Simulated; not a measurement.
# EuCuAs: which magnetic order is lowest

A self-consistent run ends on one state, which hangs on the start. Several orders of EuCuAs are therefore started and their energies compared.

Method: PBEsol with U = 6 eV on Eu f; plane-wave spin-polarised DFT, collinear, default PAW files, self-consistent single point.

**Measured values to reproduce.**

For EuCuAs, hexagonal BeZrSi-type (powder, zero field, 1.5 K), “Interplay between Magnetism and Topology: Large Topological Hall Effect in an Antiferromagnetic Topological Insulator, EuCuAs” (2023, pmc:10273232) gives, by powder neutron diffraction: moment (ordered moment per Eu2+ in the helical phase) 6.95 ± 0.02 μB [refined ordered moment in an incommensurate helical structure, not a collinear state].

Report form: the programs' logs are mostly left out.

### 1. Set-up

It takes space group P6_3/mmc (No. 194, hexagonal). Conventional cell: a = 4.199 Å, b = 4.199 Å, c = 8.334 Å, α = 90.00°, β = 90.00°, γ = 120.00°. Nearest to Eu lie 6 As at 3.20 Å and 6 Cu at 3.20 Å. Cu has 3 As at 2.42 Å and 6 Eu at 3.20 Å nearest. Nearest to As lie 3 Cu at 2.42 Å and 6 Eu at 3.20 Å. Farther neighbours are not listed.

### 2. Run 1 (ferro ++)

The first start has every moment pointing the same way.

input.yaml reads:

```yaml
crystal:
  lattice:
    - [4.1987926088, 0.0, 0.0]
    - [-2.0993963044, 3.6362610644, 0.0]
    - [0.0, 0.0, 8.33399635]
  atoms:
    - { symbol: Eu, position: [0.0, 0.0, 0.5], spin: 7.0 }
    - { symbol: Eu, position: [0.0, 0.0, 0.0], spin: 7.0 }
    - { symbol: Cu, position: [0.66666667, 0.33333333, 0.25] }
    - { symbol: Cu, position: [0.33333333, 0.66666667, 0.75] }
    - { symbol: As, position: [0.33333333, 0.66666667, 0.25] }
    - { symbol: As, position: [0.66666667, 0.33333333, 0.75] }
magnetization:
  spin_polarized: true
kpoints:
  mp_grid: { grid: [12, 12, 6] }
hamiltonian:
  xc: pbesol
  hubbard:
    sites: [{ species: Eu, l: f, u_eff: 6.0 }]
    projectors: ortho-atomic
scf:
  occupations: { method: fermi_dirac, width: 0.05 }
checkpoint:
  write: ground.run
  compress: false
  write_wavefunctions: false
  write_every: 100000
```

Run with:

```bash
$ dft run input.yaml --threads 4 --pin off --max-ram 8192MiB --backend cpu --events-out ev --progress --plain --runs-dir out
```

Run time: 72 s. Hardware: 4 threads of Arm Neoverse V2, shared host; peak memory 1.4 GiB.

Site moment by atom:

| atom | site moment (μB) |
| --- | --- |
| Eu1 | 6.91 |
| Eu2 | 6.91 |
| Cu3 | -0.02 |
| Cu4 | -0.02 |
| As5 | -0.04 |
| As6 | -0.04 |

The run ends ferromagnetic, with moments up to 6.91 μB.

### 3. Run 2 (antiferro +−)

Opposed moments come next; the k mesh has the same density, so that energies compare.

Edit input.yaml of step 2 so:

```diff
@@ -7,3 +7,3 @@
     - { symbol: Eu, position: [0.0, 0.0, 0.5], spin: 7.0 }
-    - { symbol: Eu, position: [0.0, 0.0, 0.0], spin: 7.0 }
+    - { symbol: Eu, position: [0.0, 0.0, 0.0], spin: -7.0 }
     - { symbol: Cu, position: [0.66666667, 0.33333333, 0.25] }
@@ -28 +28,6 @@
   write_every: 100000
+output:
+  write_density: true
+  write_potential: true
+  elf: true
+  volumetric_format: npy
```

It took 96 s on 4 threads; peak memory 1.6 GiB.

Site moment by atom:

| atom | site moment (μB) |
| --- | --- |
| Eu1 | 6.92 |
| Eu2 | -6.92 |
| Cu3 | 0.00 |
| Cu4 | 0.00 |
| As5 | 0.00 |
| As6 | 0.00 |

The run ends antiferromagnetic, with moments up to 6.92 μB, 1.15 meV an atom above the first run in free energy.

Spin density in the ac plane at fractional y = 0.333, with atoms of Cu and As within 0.2 Å of it.

Values in units of 1e-2 e/Å³, 24 rows by 14 columns, each cell a mean:
```
-1.7 -2.5 -3.2 -2.9 -1.9 -1.3 -0.8 -0.6 -0.5 -0.5 -0.5 -0.6 -0.8 -1.1
-1.3 -1.7 -2.0 -1.9 -1.4 -1.0 -0.7 -0.5 -0.4 -0.3 -0.3 -0.4 -0.6 -0.9
-0.9 -1.1 -1.2 -1.1 -0.9 -0.7 -0.4 -0.2  0.0  0.2  0.1 -0.1 -0.4 -0.6
-0.5 -0.6 -0.7 -0.7 -0.5 -0.4 -0.2  0.2  0.7  0.9  0.8  0.4 -0.1 -0.3
-0.2 -0.3 -0.3 -0.3 -0.3 -0.2  0.1  0.4  0.5  0.2  0.4  0.5  0.2 -0.1
 0.0 -0.1 -0.1 -0.1  0.0  0.0  0.0  0.1  0.0 -0.2 -0.1  0.1  0.0  0.0
 0.2  0.2  0.2  0.2  0.2  0.1 -0.1 -0.3 -0.2  0.3  0.0 -0.3 -0.1  0.0
 0.4  0.5  0.5  0.5  0.4  0.3  0.0 -0.4 -0.8 -0.8 -0.8 -0.6 -0.1  0.2
 0.7  0.9  1.0  0.9  0.7  0.6  0.3  0.1 -0.3 -0.5 -0.4 -0.1  0.3  0.5
 1.1  1.4  1.6  1.5  1.2  0.9  0.6  0.4  0.2  0.2  0.2  0.3  0.5  0.8
 1.5  2.2  2.7  2.5  1.7  1.2  0.8  0.6  0.5  0.4  0.5  0.5  0.7  1.0
 1.9  2.9  3.6  3.3  2.1  1.4  0.9  0.7  0.6  0.5  0.6  0.6  0.8  1.1
 1.7  2.5  3.2  2.9  1.9  1.3  0.9  0.7  0.6  0.6  0.6  0.6  0.8  1.1
 1.3  1.7  2.0  1.8  1.4  1.0  0.8  0.6  0.6  0.5  0.5  0.6  0.7  0.9
 0.8  1.0  1.1  1.1  0.9  0.7  0.6  0.5  0.5  0.4  0.5  0.5  0.6  0.7
 0.5  0.6  0.6  0.6  0.5  0.5  0.4  0.4  0.3  0.2  0.2  0.3  0.4  0.4
 0.2  0.3  0.3  0.3  0.2  0.2  0.2  0.1  0.1  0.2  0.1  0.1  0.2  0.2
 0.0  0.0  0.0  0.0  0.0  0.0  0.0  0.0  0.0  0.1  0.1  0.0  0.0  0.0
-0.1 -0.2 -0.2 -0.2 -0.2 -0.1 -0.1 -0.1 -0.1 -0.2 -0.1 -0.1 -0.1 -0.1
-0.4 -0.4 -0.4 -0.4 -0.4 -0.3 -0.3 -0.2 -0.1 -0.1 -0.1 -0.2 -0.3 -0.3
-0.7 -0.8 -0.9 -0.8 -0.7 -0.6 -0.5 -0.5 -0.4 -0.4 -0.4 -0.4 -0.5 -0.6
-1.1 -1.3 -1.6 -1.5 -1.1 -0.9 -0.7 -0.6 -0.5 -0.5 -0.5 -0.6 -0.7 -0.8
-1.5 -2.2 -2.7 -2.4 -1.7 -1.2 -0.8 -0.7 -0.6 -0.5 -0.6 -0.6 -0.8 -1.0
-1.9 -2.9 -3.6 -3.3 -2.1 -1.4 -0.9 -0.7 -0.6 -0.5 -0.6 -0.6 -0.8 -1.1
```
Columns run along a (4.2 Å), rows up along c (8.3 Å). Atoms in or near the plane, at fractional coordinates: Cu at (0.67, 0.25), As at (0.67, 0.75).

Valence density in the ac plane at fractional y = 0.333, with atoms of Cu and As within 0.2 Å of it. It is the smooth field of the valence electrons, not physical close to the nuclei.

Values in e/Å³, 24 rows by 14 columns, each cell a mean:
```
 0  0  0  0  0  0  0  0  0  0  0  0  0  0
 0  0  0  0  0  0  0  0  0  0  0  0  0  0
 0  0  0  0  0  0  0  0  0  0  0  0  0  0
 0  0  0  0  0  0  0  0  1  1  1  1  0  0
 0  0  0  0  0  0  0  1  6 10  7  2  1  0
 0  0  0  0  0  0  1  2 14 27 18  5  1  0
 0  0  0  0  0  0  1  2 10 19 12  4  1  0
 0  0  0  0  0  0  0  1  2  3  2  1  0  0
 0  0  0  0  0  0  0  0  0  1  0  0  0  0
 0  0  0  0  0  0  0  0  0  0  0  0  0  0
 0  0  0  0  0  0  0  0  0  0  0  0  0  0
 0  0  0  0  0  0  0  0  0  0  0  0  0  0
 0  0  0  0  0  0  0  0  0  0  0  0  0  0
 0  0  0  0  0  0  0  0  0  0  0  0  0  0
 0  0  0  0  0  0  0  0  0  0  0  0  0  0
 0  0  0  0  0  0  0  0  1  1  1  1  0  0
 0  0  0  0  0  0  0  1  8 16 10  3  0  0
 0  0  0  0  0  0  1  3 23 52 31  7  1  0
 0  0  0  0  0  0  1  2 15 33 20  5  1  0
 0  0  0  0  0  0  0  1  3  4  3  1  0  0
 0  0  0  0  0  0  0  0  0  0  0  0  0  0
 0  0  0  0  0  0  0  0  0  0  0  0  0  0
 0  0  0  0  0  0  0  0  0  0  0  0  0  0
 0  0  0  0  0  0  0  0  0  0  0  0  0  0
```
Columns run along a (4.2 Å), rows up along c (8.3 Å). Atoms in or near the plane, at fractional coordinates: Cu at (0.67, 0.25), As at (0.67, 0.75).

ELF in the ac plane at fractional y = 0.333, with atoms of Cu and As within 0.2 Å of it. It is the smooth field of the valence electrons, not physical close to the nuclei.

Values, 24 rows by 14 columns, each cell a mean:
```
0.09 0.15 0.21 0.18 0.10 0.06 0.09 0.18 0.32 0.36 0.33 0.24 0.11 0.06
0.08 0.09 0.11 0.10 0.08 0.10 0.25 0.45 0.61 0.65 0.63 0.53 0.30 0.14
0.16 0.10 0.09 0.10 0.14 0.25 0.51 0.66 0.71 0.72 0.71 0.69 0.55 0.34
0.31 0.21 0.18 0.19 0.28 0.45 0.64 0.67 0.66 0.64 0.65 0.67 0.66 0.55
0.41 0.29 0.25 0.26 0.37 0.55 0.65 0.61 0.41 0.29 0.37 0.55 0.65 0.61
0.43 0.29 0.25 0.26 0.38 0.56 0.64 0.54 0.23 0.21 0.20 0.42 0.63 0.62
0.42 0.29 0.25 0.26 0.38 0.56 0.64 0.57 0.30 0.21 0.26 0.48 0.64 0.61
0.37 0.26 0.23 0.24 0.34 0.51 0.65 0.65 0.57 0.51 0.55 0.63 0.66 0.59
0.22 0.14 0.12 0.13 0.19 0.34 0.59 0.68 0.70 0.70 0.70 0.70 0.63 0.44
0.10 0.08 0.09 0.08 0.09 0.15 0.35 0.56 0.68 0.71 0.69 0.62 0.41 0.21
0.08 0.12 0.16 0.14 0.09 0.07 0.14 0.28 0.45 0.50 0.47 0.36 0.17 0.08
0.10 0.18 0.25 0.22 0.12 0.06 0.06 0.10 0.18 0.21 0.19 0.14 0.07 0.05
0.09 0.15 0.20 0.18 0.10 0.06 0.06 0.09 0.12 0.13 0.13 0.10 0.06 0.05
0.08 0.10 0.11 0.11 0.09 0.08 0.11 0.15 0.18 0.18 0.18 0.16 0.12 0.09
0.17 0.15 0.15 0.15 0.16 0.18 0.20 0.20 0.19 0.19 0.19 0.20 0.20 0.19
0.35 0.37 0.36 0.36 0.36 0.32 0.22 0.18 0.20 0.21 0.20 0.18 0.21 0.28
0.48 0.54 0.54 0.54 0.50 0.36 0.19 0.20 0.34 0.49 0.39 0.24 0.18 0.28
0.50 0.57 0.57 0.57 0.53 0.36 0.18 0.22 0.58 0.85 0.69 0.32 0.18 0.27
0.49 0.55 0.56 0.56 0.51 0.36 0.18 0.21 0.46 0.69 0.54 0.28 0.18 0.27
0.43 0.47 0.47 0.47 0.44 0.35 0.21 0.18 0.23 0.28 0.25 0.20 0.19 0.29
0.24 0.22 0.21 0.22 0.24 0.25 0.23 0.20 0.19 0.19 0.19 0.19 0.22 0.24
0.10 0.10 0.11 0.10 0.10 0.11 0.15 0.18 0.19 0.19 0.19 0.19 0.16 0.13
0.08 0.12 0.16 0.14 0.09 0.06 0.07 0.11 0.14 0.15 0.14 0.12 0.08 0.06
0.10 0.18 0.25 0.22 0.12 0.06 0.05 0.08 0.13 0.15 0.13 0.10 0.06 0.05
```
Columns run along a (4.2 Å), rows up along c (8.3 Å). Atoms in or near the plane, at fractional coordinates: Cu at (0.67, 0.25), As at (0.67, 0.75).

### 4. Order 3, typed as antiferro q=(0,1/2,0) +−−+

Wavevectors q are in fractions of the reciprocal vectors of the first cell as typed.

The cell is doubled to 12 atoms to hold this order.

input.yaml, the sections that differ from step 3:

```yaml
crystal:
  lattice:
    - [4.1987926088, 0.0, 0.0]
    - [-4.1987926088, 7.2725221288, 0.0]
    - [0.0, 0.0, 8.33399635]
  atoms:
    - { symbol: Eu, position: [0.0, 0.0, 0.5], spin: 7.0 }
    - { symbol: Eu, position: [0.0, 0.5, 0.5], spin: -7.0 }
    - { symbol: Eu, position: [0.0, 0.0, 0.0], spin: -7.0 }
    - { symbol: Eu, position: [0.0, 0.5, 0.0], spin: 7.0 }
    - { symbol: Cu, position: [0.66666667, 0.166666665, 0.25] }
    - { symbol: Cu, position: [0.66666667, 0.666666665, 0.25] }
    - { symbol: Cu, position: [0.33333333, 0.333333335, 0.75] }
    - { symbol: Cu, position: [0.33333333, 0.833333335, 0.75] }
    - { symbol: As, position: [0.33333333, 0.333333335, 0.25] }
    - { symbol: As, position: [0.33333333, 0.833333335, 0.25] }
    - { symbol: As, position: [0.66666667, 0.166666665, 0.75] }
    - { symbol: As, position: [0.66666667, 0.666666665, 0.75] }
kpoints:
  mp_grid: { grid: [12, 6, 6] }
# magnetization, hamiltonian, scf, checkpoint: as in step 3
# output: removed
```

It took 5 min on 4 threads; peak memory 5.2 GiB.

Residual by cycle:

cycle, log10 residual and a bar from the least value:
```
        1        1.6 ##############################
        2        0.6 #########################
        3        0.5 ########################
        4        0.1 ######################
        5       -0.9 #################
        6       -1.4 ##############
        7       -2.1 ##########
        8       -2.9 ######
        9       -3.2 ####
       10       -4.1
```

The run was cut off at its time limit.

After 10 cycles the residual stands at 8.4e-5.

The program's message: “Error: SIGTERM received: cancelled by the caller after 10 completed SCF iterations”

### 5. Order 4, typed as antiferro q=(0,1/2,1/2) +−+−

This order needs a doubled cell of 12 atoms.

input.yaml, the sections that differ from step 4:

```yaml
crystal:
  lattice:
    - [4.1987926088, 0.0, 0.0]
    - [-4.1987926088, 7.2725221288, 0.0]
    - [-2.0993963044, 3.6362610644, 8.33399635]
  atoms:
    - { symbol: Eu, position: [0.0, 0.75, 0.5], spin: 7.0 }
    - { symbol: Eu, position: [0.0, 0.25, 0.5], spin: -7.0 }
    - { symbol: Eu, position: [0.0, 0.0, 0.0], spin: 7.0 }
    - { symbol: Eu, position: [0.0, 0.5, 0.0], spin: -7.0 }
    - { symbol: Cu, position: [0.66666667, 0.041666665, 0.25] }
    - { symbol: Cu, position: [0.66666667, 0.541666665, 0.25] }
    - { symbol: Cu, position: [0.33333333, 0.958333335, 0.75] }
    - { symbol: Cu, position: [0.33333333, 0.458333335, 0.75] }
    - { symbol: As, position: [0.33333333, 0.208333335, 0.25] }
    - { symbol: As, position: [0.33333333, 0.708333335, 0.25] }
    - { symbol: As, position: [0.66666667, 0.791666665, 0.75] }
    - { symbol: As, position: [0.66666667, 0.291666665, 0.75] }
kpoints:
  mp_grid: { grid: [12, 12, 12] }
# magnetization, hamiltonian, scf, checkpoint: as in step 4
```

Wall time 37 s (4 threads); peak memory 3.4 GiB.

The program refused the input before any cycle.

The program's message: “Error: memory limit exceeded: the `cold-start seed` phase needs 9.35 GiB against the run's memory maximum of 8.00 GiB; largest carriers: wavefunctions 5.81 GiB, hubbard atomic tables 2.99 GiB, unmodel …”

The program's reason: memory limit exceeded: the `cold-start seed` phase needs 9.35 GiB against the run's memory maximum of 8.00 GiB.

### 6. Order 5, typed as antiferro q=(0,0,1/2) +−+−

The cell is doubled to 12 atoms to hold this order.

input.yaml, the sections that differ from step 5:

```yaml
crystal:
  lattice:
    - [4.1987926088, 0.0, 0.0]
    - [-2.0993963044, 3.6362610644, 0.0]
    - [0.0, 0.0, 16.6679927]
  atoms:
    - { symbol: Eu, position: [0.0, 0.0, 0.25], spin: 7.0 }
    - { symbol: Eu, position: [0.0, 0.0, 0.75], spin: -7.0 }
    - { symbol: Eu, position: [0.0, 0.0, 0.0], spin: 7.0 }
    - { symbol: Eu, position: [0.0, 0.0, 0.5], spin: -7.0 }
    - { symbol: Cu, position: [0.66666667, 0.33333333, 0.125] }
    - { symbol: Cu, position: [0.66666667, 0.33333333, 0.625] }
    - { symbol: Cu, position: [0.33333333, 0.66666667, 0.375] }
    - { symbol: Cu, position: [0.33333333, 0.66666667, 0.875] }
    - { symbol: As, position: [0.33333333, 0.66666667, 0.125] }
    - { symbol: As, position: [0.33333333, 0.66666667, 0.625] }
    - { symbol: As, position: [0.66666667, 0.33333333, 0.375] }
    - { symbol: As, position: [0.66666667, 0.33333333, 0.875] }
kpoints:
  mp_grid: { grid: [12, 12, 3] }
# magnetization, hamiltonian, scf, checkpoint: as in step 5
```

The job ended after 4.9 min (4 threads; peak memory 2.9 GiB).

The run was cut off at its time limit.

The program's message: “Error: SIGTERM received: cancelled by the caller after 8 completed SCF iterations”

### 7. Energies of the orders

Lowest of the starts tried; no proof of the ground state. Ranking, by row:

```
 typed order        final state  order kept  energy over the lowest (meV an atom)  energy (meV a magnetic atom)  largest moment (μB)  net moment (μB a cell)  atoms
    ferro ++      ferromagnetic         yes                                     0                             0                6.909                   14.04      6
antiferro +-  antiferromagnetic         yes                                 1.152                         3.455                6.916                       0      6
```

### 8. Outcome

```json
{"lowest state found": "ferromagnetic (typed ferro ++)", "largest site moment in that state": "6.91 μB", "net moment a cell in that state": "14.0 μB", "next state": "antiferromagnetic, 3.45 meV a magnetic atom higher"}
```

In words: Of the runs that finished, the ferromagnetic state from the start «ferro ++» lies lowest, with moments up to 6.91 μB, 3.5 meV a magnetic atom below the next, an antiferromagnetic state. The moments on Eu change by no more than 1 % between the orders, so they keep their size. Not in the ranking, since the run did not finish: «antiferro q=(0,1/2,0) +−−+», «antiferro q=(0,1/2,1/2) +−+−» and «antiferro q=(0,0,1/2) +−+−».

What this leaves open: Only free energies at a smearing of 0.05 eV are compared; with states at the Fermi level the differences shift at zero width. Only 2 distinct collinear end states were compared; further patterns, canted and longer-period orders are not in the ranking. Computed site moments are spin alone, inside a sphere; measured ones hold the orbital part as well. The cell is a computed entry of a database, at its computed volume; whether it is the phase that this substance takes at low temperature was not checked, so the results belong to this structure alone. The 4f shell is half filled, so it carries no orbital moment to first order.

Computed beside measured:

| quantity | measured | PBEsol with U = 6 eV on Eu f |
| --- | --- | --- |
| moment (Eu) (μB) | 6.95 | 6.91 (-0.6 %) |

Measured values from pmc:10273232 (2023).

How well it matches: The moment is off by -0.6 %. No cell relaxation is part of this session.

[Logs and program files are shortened in this print: banners, set-up blocks, solver, clock and traceback lines can be left out without a mark of their own.]

[Logs are printed without paths, hosts, clocks, repeated set-up lines and the standing remarks that a program may print on its own settings, such as how far it seeks lower states.]

[Hosts, paths, dates, database ids (printed as entryN), source tags and the programs' standing remarks are cut or masked in the printed files.]

[Where a cell is said to come from a database of computed structures, the database is the Materials Project.]
